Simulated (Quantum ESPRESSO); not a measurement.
Entries from a set of simulations; values are calculated unless marked as measured.

```cif
data_znse
_symmetry_space_group_name_H-M 'F-43m'
_symmetry_Int_Tables_number 216
_cell_length_a 5.5704
_cell_length_b 5.5704
_cell_length_c 5.5704
_cell_angle_alpha 90.000
_cell_angle_beta 90.000
_cell_angle_gamma 90.000
_cell_volume 172.85
loop_
_atom_site_label
_atom_site_type_symbol
_atom_site_symmetry_multiplicity
_atom_site_Wyckoff_symbol
_atom_site_fract_x
_atom_site_fract_y
_atom_site_fract_z
_atom_site_occupancy
Zn1 Zn 4 a 0.00000 0.00000 0.00000 1
Se1 Se 4 d 0.25000 0.25000 0.75000 1
_calc_subject 'ZnSe (Stilleite): zone-centre phonons'
_calc_method 'DFT LDA, scalar-relativistic, plane waves, GBRV ultrasoft pseudopotentials'
_calc_program 'Quantum ESPRESSO 7.5'
_calc_settings_of_one_run 'cutoff 45 Ry, 8×8×8 k-mesh, fixed occupations, response threshold 1.00e-18, field response on, q point (0, 0, 0)'
_calc_notes 'The field response is not converged in its k mesh. ε∞, the Born charges and what follows from them are probably not converged in the k mesh. Left out of this account: PBE with GBRV ultrasoft, since it is gradient-corrected and no frozen-mode check or second program bears its response out; PBEsol with GBRV ultrasoft, since it is gradient-corrected and no frozen-mode check or second program bears its response out. What is said of the levels holds for those shown. These are harmonic frequencies at zero temperature: anharmonic shifts and linewidths and thermal expansion are left out.'
_calc_space_group_after_relaxation 'F-43m'
_calc_volume_per_atom '21.6 Å³'
_calc_gap_on_the_k_mesh '1.23 eV'
_calc_highest_optical_zone_centre_mode_no_lo_to_term '218.3 cm⁻¹'
_calc_highest_mode_moved_by_the_lo_to_term_probably_not_converged_in_the_k_mesh '251.0 cm⁻¹'
_calc_mean_high_frequency_dielectric_constant_probably_not_converged_in_the_k_mesh '8.40'
_calc_largest_born_charge_in_size_third_of_the_trace_probably_not_converged_in_the_k_mesh '2.04 e'
_calc_mean_static_dielectric_constant_probably_not_converged_in_the_k_mesh '11.1'
_calc_imaginary_optical_modes_at_the_zone_centre_no_q_mesh_in_this_session 'none'
```

```cif
data_cas
_symmetry_space_group_name_H-M 'Fm-3m'
_symmetry_Int_Tables_number 225
_cell_length_a 5.5622
_cell_length_b 5.5622
_cell_length_c 5.5622
_cell_angle_alpha 90.000
_cell_angle_beta 90.000
_cell_angle_gamma 90.000
_cell_volume 172.08
loop_
_atom_site_label
_atom_site_type_symbol
_atom_site_symmetry_multiplicity
_atom_site_Wyckoff_symbol
_atom_site_fract_x
_atom_site_fract_y
_atom_site_fract_z
_atom_site_occupancy
Ca1 Ca 4 a 0.00000 0.00000 0.00000 1
S1 S 4 b 0.50000 0.00000 0.00000 1
_calc_subject 'CaS (Oldhamite): modes at Γ and the response to a field'
_calc_method 'DFT LDA, scalar-relativistic, plane waves, PseudoDojo norm-conserving pseudopotentials'
_calc_program 'Quantum ESPRESSO 7.5'
_calc_settings_of_one_run 'cutoff 72 Ry, 8×8×8 k-mesh, fixed occupations, response threshold 1.00e-18, field response on, q point (0, 0, 0)'
_calc_notes 'The database entry behind the starting cell differs from later determinations by our own check (0.1 to 0.3 % short, probably kX units). Left out of this account: PBE with PseudoDojo NC, since it is gradient-corrected and no frozen-mode check or second program bears its response out; PBEsol with PseudoDojo NC, since it is gradient-corrected and no frozen-mode check or second program bears its response out. What is said of the levels holds for those shown. These are harmonic frequencies at zero temperature: anharmonic shifts and linewidths and thermal expansion are left out.'
_calc_space_group_after_relaxation 'Fm-3m'
_calc_volume_per_atom '21.5 Å³'
_calc_gap_on_the_k_mesh '1.97 eV'
_calc_highest_optical_zone_centre_mode_no_lo_to_term '242.6 cm⁻¹'
_calc_highest_mode_moved_by_the_lo_to_term '353.1 cm⁻¹'
_calc_mean_high_frequency_dielectric_constant '5.42'
_calc_largest_born_charge_in_size_third_of_the_trace '2.36 e'
_calc_mean_static_dielectric_constant '11.5'
_calc_imaginary_optical_modes_at_the_zone_centre_no_q_mesh_in_this_session 'none'
```

Measured cost of this study's runs, whether or not they are used above (LDA, 2 atoms), on shared hosts:

| program | run | formula | k-mesh | cutoff | hardware | runs | wall time |
| --- | --- | --- | --- | --- | --- | --- | --- |
| Quantum ESPRESSO's pw.x | SCF | CaS | 6×6×6 | 72 Ry | 4 MPI ranks of AMD EPYC (Zen 3) | 1 | 6.9 s |
| Quantum ESPRESSO's pw.x | cell relaxation | CaS | 8×8×8 | 86 Ry | 4 MPI ranks of AMD EPYC (Zen 3) | 1 | 92 s |
| Quantum ESPRESSO's pw.x | SCF | CaS | 8×8×8 | 72 Ry | 4 MPI ranks of AMD EPYC (Zen 3) | 1 | 18 s |
| Quantum ESPRESSO's ph.x | phonons by linear response | CaS | 8×8×8 | 72 Ry | 4 MPI ranks of AMD EPYC (Zen 3) | 1 | 4.3 min |
| Quantum ESPRESSO's dynmat.x | zone-centre modes, IR and Raman | CaS | 8×8×8 | 72 Ry | 1 thread of AMD EPYC (Zen 3) | 2 | 0.89 to 0.91 s each |
| Quantum ESPRESSO's pw.x | SCF | ZnSe | 6×6×6 | 45 Ry | 4 MPI ranks of AMD EPYC (Zen 3) | 1 | 6.9 s |
| Quantum ESPRESSO's pw.x | cell relaxation | ZnSe | 8×8×8 | 54 Ry | 4 MPI ranks of AMD EPYC (Zen 3) | 1 | 63 s |
| Quantum ESPRESSO's pw.x | SCF | ZnSe | 8×8×8 | 45 Ry | 4 MPI ranks of AMD EPYC (Zen 3) | 1 | 13 s |
| Quantum ESPRESSO's ph.x | phonons by linear response | ZnSe | 8×8×8 | 45 Ry | 4 MPI ranks of AMD EPYC (Zen 3) | 1 | 3.2 min |
| Quantum ESPRESSO's dynmat.x | zone-centre modes, IR and Raman | ZnSe | 8×8×8 | 45 Ry | 1 thread of AMD EPYC (Zen 3) | 2 | 0.83 to 0.84 s each |

Each time is that of one step. Some steps read the files of earlier runs, which need not all be listed here.

[Host names and launcher messages were left out of these logs when they were recorded.]

[Logs are printed without paths, hosts, clocks, repeated set-up lines and the standing remarks that a program may print on its own settings, such as how far it seeks lower states.]

[Hosts, paths, dates, database ids (printed as entryN), source tags and the programs' standing remarks are cut or masked in the printed files.]
